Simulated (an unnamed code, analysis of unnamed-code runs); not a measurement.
# Pb_Na (+1) in a 64-atom cell of NaF (Fm-3m), part 2 of 2

How does the lattice of NaF (Fm-3m) respond to Pb_Na at charge +1, and which states lie at the filling edge? The model is a cell of 64 host atoms with 1 Na taken out and 1 Pb put in.

unnamed code; plane-wave PAW DFT, PBEsol; relaxation and single points of a defect supercell at fixed charge in a uniform background.

So far: Set-up; Relaxation, PBEsol.

**3. Levels and charges at this geometry**

Level of this step: plane-wave PAW DFT, PBEsol; single point of a charged defect supercell on the structure relaxed with PBEsol (unnamed code).

This run also reports how far each state near the gap is spread.

The input, qp1.point/input.yaml:

```yaml
crystal:
  checkpoint: "../qp1.relax_smeared.run"
  host: checkpoint
total_charge: 1
basis:
  ecutwfc: 420
  xc_grid: 2
hamiltonian:
  xc: pbesol
kpoints:
  mp_grid: { grid: [1, 1, 1] }
scf:
  occupations: { method: fermi_dirac, width: 0.01 }
  max_iter: 100
output:
  forces: true
  eigenvalues: true
  charged_corrections:
    epsilon: 1.89
    static_epsilon: 5.31
    defect_position: [0.5, 0.5, 0.5]
  eigenstates: { localisation: true }
  populations: true
  band_densities: [{ bands: [v1, v1] }, { bands: [c1, c1] }]
  write_density: true
  write_potential: true
  volumetric_format: npy
  elf: true
checkpoint:
  read: "../qp1.relax_smeared.run"
  write: "../qp1.point.run"
  compress: false
  write_wavefunctions: false
  write_every: 100000
```

Started as:

```sh
$ dft run input.yaml --threads 4 --pin off --max-ram 14131MiB --backend cpu --events-out ev --progress --plain --runs-dir out
```

Numbers of over 12 decimals in the logs are rounded to 6 here.

The log of the run:

```text
[...]
crystal.checkpoint: the structure is that of <dir>, a `relax` run, at its step 5: its result, under pbesol at a charge of 1 e; 64 atoms read, 0 with a starting moment; crystal.structure_sha256 for this input is
[...]
Crystal: 64 atoms, lattice volume = 794.023 Å³
Basis set: ecut = 420 eV, 15515 PW (Γ), exchange–correlation on 128×128×128 points (8 copies of the dense FFT grid, shifted against one another)
Bands: 322, of which v1, the nominal top of the filled ones, is band 258 counted from 1 (257 counted from 0)
Symmetry: 1 space group operations
[...]
k-points: 1
[...]
Stability of the state it starts from, as read at its close in the unpolarized treatment: not read negative (Ritz values of 1 − χ₀K, real part plus size of imaginary part, from 1.1 to 2.8, by its mixing steps under no symmetry)
[...]
SCF iter   1: F=—  HF=-83207.067729 eV  |F-HF|=—  |Δ(HF+E_count)|=         —  Δρ=2.39e-6  dr2=2.40e-8  ethr=1.48e-11  ⟨swp⟩=3.0  Hψ=788  notcnv=0
[...]
SCF iter   2: F=-83207.067729 eV  HF=-83207.067729 eV  |F-HF|=2.01e-9  |Δ(HF+E_count)|=  4.37e-10  Δρ=8.14e-7  dr2=1.98e-9  ethr=4.66e-12  ⟨swp⟩=6.0  Hψ=1440  notcnv=0
SCF 1 converged in 2 iterations: F = -83207.067729 eV  dr2 = 1.98e-9
[...]
SCF converged after 2 iterations
Free energy (F): -83207.067729 eV
[...]
Internal energy: -83207.067729 eV  (E = F + TS)
E sigma→0 (E₀):  -83207.067729 eV
Fermi energy:    5.115822 eV
[...]
--- Forces (eV/Å), atoms counted from 1 ---
  atom   1  Na    -0.00015026    -0.00018516    -0.00008250
  atom   2  Na    -0.00016745     0.00015989     0.00008994
  [... 28 atoms left out ...]
  atom  31  F      0.00463635     0.00044748     0.00008489
  [... 14 atoms left out ...]
  atom  46  F      0.00009424     0.00463798    -0.00005734
  [... 3 atoms left out ...]
  atom  50  Na     0.00004806     0.00020216    -0.00020416
  [... 2 atoms left out ...]
  atom  53  F     -0.00011488     0.00005451     0.00470132
  [... 3 atoms left out ...]
  atom  57  Pb    -0.00009236     0.00025397     0.00003544
  atom  58  Na    -0.00001311     0.00012322     0.00020741
  [... 1 atom left out ...]
  atom  60  Na    -0.00024397     0.00019703    -0.00001703
  atom  61  F      0.00042020     0.00039122    -0.00501508
  atom  62  F      0.00050442    -0.00511318     0.00014576
  atom  63  F     -0.00525045    -0.00017505    -0.00028081
  [... 1 atom left out ...]
  max |Σ_I F_I| component: 1.80e-4 eV/Å
--- Charged-cell corrections in eV (Makov–Payne, q = +1.000 e, ε = 1.890 of the electrons, 5.310 with the ions) ---
[...]
E_corr1          = +1.167223  (monopole, q²α_M/2εL)
  F Makov-Payne    = n/a  (the rows are of the electrons' constant alone; dft place-levels tells what screens the charge)
[...]
--- Band table (eV) ---
[...]
--- Löwdin populations: 64 sites ---
  site symbol       q [e]
     0     Na      8.2104
     1     Na      8.2101
  [... 28 atoms left out ...]
    30      F      7.6451
  [... 14 atoms left out ...]
    45      F      7.6451
  [... 3 atoms left out ...]
    49     Na      8.2144
  [... 2 atoms left out ...]
    52      F      7.6451
  [... 3 atoms left out ...]
    56     Pb     12.8848
    57     Na      8.2144
  [... 1 atom left out ...]
    59     Na      8.2144
    60      F      7.6451
    61      F      7.6451
    62      F      7.6451
  [... 1 atom left out ...]
  spilling = 0.002950 (of n_electrons = 516.000000)
--- Band densities, each state counted as filled ---
  window                                       electrons  max residual (eV)  cut levels
  bands: [v1, v1]                               2.000000             2.7e-9           0
  bands: [c1, c1]                               2.000000             2.2e-5           0
```

Run time: 5.1 s. Hardware: 4 threads of Arm Neoverse V1, shared host; peak memory 1 GiB; 18 s of CPU time.

States next to the filling edge at the first k-point, on the run's own zero (eigenstates.tsv). The participation number counts the atoms that a state is spread over, of 64; bands count from 0.

| spin | band | energy (eV) | occupation | participation | largest share on | share |
| --- | --- | --- | --- | --- | --- | --- |
| both | 252 | 1.199 | 2.00 | 11.3 | F22 | 0.16 |
| both | 253 | 1.199 | 2.00 | 9.6 | F39 | 0.17 |
| both | 254 | 1.371 | 2.00 | 21.9 | F22 | 0.09 |
| both | 255 | 1.371 | 2.00 | 22.7 | F7 | 0.08 |
| both | 256 | 1.371 | 2.00 | 22.7 | F5 | 0.08 |
| both | 257 | 2.404 | 2.00 | 7.0 | Pb57 | 0.26 |
| both | 258 | 7.828 | 0.00 | 61.8 | Na1 | 0.02 |
| both | 259 | 8.167 | 0.00 | 6.7 | Pb57 | 0.33 |
| both | 260 | 8.167 | 0.00 | 6.3 | Pb57 | 0.33 |
| both | 261 | 8.167 | 0.00 | 6.7 | Pb57 | 0.33 |
| both | 262 | 10.064 | 0.00 | 42.0 | Na17 | 0.05 |

Under PBEsol at the zone centre alone, the highest filled state is spread over 7 of 64 atoms, and the lowest empty one, 5.42 eV above it, is spread over 62 of 64 atoms.

Valence electrons by atom (Löwdin), nearest atoms first, with the excess over far atoms of the same element, which can also hold differences between inequivalent host sites (the log counts sites from 0):

| atom | distance from the centre (Å) | electrons | excess |
| --- | --- | --- | --- |
| Pb57 | 0.01 | 12.885 | - |
| F62 | 2.38 | 7.645 | -0.091 |
| F63 | 2.39 | 7.645 | -0.091 |
| F61 | 2.39 | 7.645 | -0.091 |
| F53 | 2.39 | 7.645 | -0.091 |
| F31 | 2.39 | 7.645 | -0.091 |
| F46 | 2.39 | 7.645 | -0.091 |
| Na60 | 3.37 | 8.214 | 0.004 |

Smooth density of the highest filled band in the ac plane at fractional y = 0.500, through the centre, with atoms of Na and F and Pb within 0.45 Å of it.

Values in Å⁻³, 13 rows by 16 columns, each cell a mean:
```
 0.00  0.00  0.00  0.00  0.00  0.00  0.00  0.00  0.00  0.00  0.00  0.00  0.00  0.00  0.00  0.00
 0.00  0.00  0.00  0.00  0.00  0.00  0.00  0.02  0.02  0.01  0.00  0.00  0.00  0.00  0.00  0.00
 0.00  0.00  0.00  0.00  0.00  0.00  0.00  0.10  0.19  0.01  0.00  0.00  0.00  0.00  0.00  0.00
 0.01  0.00  0.00  0.00  0.00  0.00  0.00  0.15  0.29  0.01  0.00  0.00  0.00  0.00  0.00  0.00
 0.00  0.00  0.00  0.00  0.00  0.00  0.01  0.02  0.02  0.01  0.00  0.00  0.00  0.00  0.00  0.00
 0.00  0.00  0.02  0.03  0.05  0.01  0.04  0.06  0.04  0.07  0.01  0.05  0.03  0.03  0.01  0.00
 0.00  0.00  0.04  0.24  0.36  0.04  0.06 -0.04 -0.13  0.07  0.01  0.29  0.28  0.10  0.01  0.00
 0.00  0.00  0.01  0.01  0.01  0.00  0.03  0.07  0.06  0.05  0.01  0.01  0.01  0.01  0.00  0.00
 0.00  0.00  0.00  0.00  0.00  0.00  0.00  0.03  0.04  0.00  0.00  0.00  0.00  0.00  0.00  0.00
 0.01  0.00  0.00  0.00  0.00  0.00  0.00  0.15  0.31  0.01  0.00  0.00  0.00  0.00  0.00  0.00
 0.00  0.00  0.00  0.00  0.00  0.00  0.00  0.09  0.16  0.01  0.00  0.00  0.00  0.00  0.00  0.00
 0.00  0.00  0.00  0.00  0.00  0.00  0.00  0.01  0.01  0.00  0.00  0.00  0.00  0.00  0.00  0.00
 0.00  0.00  0.00  0.00  0.01  0.00  0.00  0.00  0.00  0.00  0.00  0.01  0.00  0.00  0.00  0.00
```
Columns run along a (9.3 Å), rows up along c (9.3 Å). Atoms in or near the plane, at fractional coordinates: Na at (0.00, 0.00), Na at (0.24, 0.24), F at (0.00, 0.25), F at (0.25, 0.00), Na at (0.00, 0.50), Na at (0.24, 0.76), F at (0.00, 0.75), F at (0.24, 0.50), Na at (0.50, 0.00), Na at (0.76, 0.24), F at (0.50, 0.24), F at (0.75, 0.00), Pb at (0.50, 0.50), Na at (0.76, 0.76) and more.

Smooth density of the lowest empty band in the ac plane at fractional y = 0.500, through the centre, with atoms of Na and F and Pb within 0.45 Å of it.

Ten even steps from '_' (-1.26 × 1e-2 Å⁻³) to '@' (3.45 × 1e-2 Å⁻³), each cell a mean:
```
--------::--++==::::--::----::::--::--====::::--::--
::--------::::::::----::::::::----::::::::::------::
------------::::------::::::::--------::::----------
::::--------::::----::::::--::::------::::--------::
==::::----::--::::--::::++%%--::----::----::----::--
##--::::::------::--::::==**--::::::::----::::::::++
==--::--::::--::::--::::::--::::::::::----::--::::--
::::::----::::::::::::::::::::::::::::::::------::::
::----------::::::::::::::::::::::::::::----------::
::------::::::::::::::----------::::::::::::::------
::::::::::----::::::------::----::::::::----::::::::
--::::::--%%**--::::----..__::----::::--@@++::::::--
--::::::::++==::::::----::..::--::::::--**==::::::--
::::--::::::::::::::::----------::::::::::::::::::::
----------::::::::::::::------::::::::::::::--------
::::--------::::::::::::::::::::::::::::--------::::
--::::----::::::::::::::::::::::::::::::::::--::::--
**--::::::------::--::::----::::::::::----::::::::++
**--::--::------::--::::**@@==::::::::----::--::::==
::::::----::::::----::::--==--::----::::::------::::
::----------::--------::::::::::------::------------
----------::::::::----::::::::------::::::----------
--::----::::----::::--::::::::----::::----::------::
==------::==##==::::--::------::--::--****--::--::--
```
Columns run along a (9.3 Å), rows up along c (9.3 Å). Atoms in or near the plane, at fractional coordinates: Na at (0.00, 0.00), Na at (0.24, 0.24), F at (0.00, 0.25), F at (0.25, 0.00), Na at (0.00, 0.50), Na at (0.24, 0.76), F at (0.00, 0.75), F at (0.24, 0.50), Na at (0.50, 0.00), Na at (0.76, 0.24), F at (0.50, 0.24), F at (0.75, 0.00), Pb at (0.50, 0.50), Na at (0.76, 0.76) and more.

Valence density in the ac plane at fractional y = 0.500, through the centre, with atoms of Na and F and Pb within 0.45 Å of it. It is the smooth field of the valence electrons, not physical close to the nuclei.

Ten even steps from '0' (0 e/Å³) to '9' (17 e/Å³), each cell a mean:
```
62000143000046200014300004
00000000000000000000000000
00000000000000000000000000
00000000000000000000000000
20000242000022100003300001
62000595000146200028810014
41000252000023100014400003
00000000000000000000000000
00000000000000000000000000
00000000000000000000000000
31000121000022100002200002
93000363000134200015510016
62000242000133200013310004
00000000000011000000000000
00000000000000000000000000
00000000000000000000000000
20000021000011000001100001
62000485000045200027710014
41000384000035200017710003
00000010000001000001100000
00000000000000000000000000
00000000000000000000000000
20000021000012100002100001
93000264100169300026410016
```
Columns run along a (9.3 Å), rows up along c (9.3 Å). Atoms in or near the plane, at fractional coordinates: Na at (0.00, 0.00), Na at (0.24, 0.24), F at (0.00, 0.25), F at (0.25, 0.00), Na at (0.00, 0.50), Na at (0.24, 0.76), F at (0.00, 0.75), F at (0.24, 0.50), Na at (0.50, 0.00), Na at (0.76, 0.24), F at (0.50, 0.24), F at (0.75, 0.00), Pb at (0.50, 0.50), Na at (0.76, 0.76) and more.

From the caveats of place-levels on the PBEsol run of this state at the zone centre alone, each cut to its opening words:

- charge +1: it parts from the run at its places by a charge that spreads by about 3.3 Å along one vector (1.6 Å or more is wide), by its potential at epsilon 1.89, taken [...]
- charge +1: its only k-point is the zone centre, where a defect's energies can be off by tenths of an eV or more

**4. Outcome**

* charge: +1
* total moment: none, the run has no spin polarisation
* energy gained in the first finished relaxation of this state as set up: 0.89 eV, from the randomly displaced start
* largest displacement from the ideal sites: 0.10 Å
* neighbours of Pb57: F 2.39, F 2.39, F 2.39, F 2.39, F 2.39, F 2.39 Å
* move of Pb57 off its site: 0.00 Å
* highest filled state at the first k-point: spread over 7 of 64 atoms
* lowest empty state at the first k-point: 5.42 eV above it, spread over 62 of 64 atoms

In words: At charge +1 the cell relaxes by 0.89 eV from its start (a figure that depends in part on that start) in its first finished relaxation; after the last one (PBEsol) atoms stand up to 0.10 Å from the ideal sites; at the first k-point the highest filled state is spread over 7 of 64 atoms and the lowest empty one lies 5.42 eV above it. place-levels (PBEsol) holds charge +1 at 0 μB, and puts (+2/+1) at 0.15 eV above the valence top, with a gap of 6.19 eV. The energy fell by 0.891 eV from the randomly displaced start; against the sites as typed, Na60 ends farthest off, by 0.10 Å, once the mean shift is taken out. Against a neutral run at the same places, place-levels reads the difference in charge as wide (3.28 Å where it is widest against the cell, wide from 1.60 Å); the carrier so read can be that of either run. Limits: sampling at the zone centre alone can move energies of charged and open-shell states by tenths of an eV or more in cells of this size; PBEsol makes the gap too small and tends to spread out bound carriers; spin–orbit coupling, which can matter with heavy atoms, is left out.

[Logs are printed without paths, hosts, clocks, repeated set-up lines and the standing remarks that a program may print on its own settings, such as how far it seeks lower states.]

[Hosts, paths, dates, database ids (printed as entryN), source tags and the programs' standing remarks are cut or masked in the printed files.]

[A defect's name tells the site on which it was built; relaxed atoms can leave that site.]

[For some hosts the program warned that the k-mesh of the response run may be too coarse for force constants and the static dielectric constant; such warnings are not shown here.]
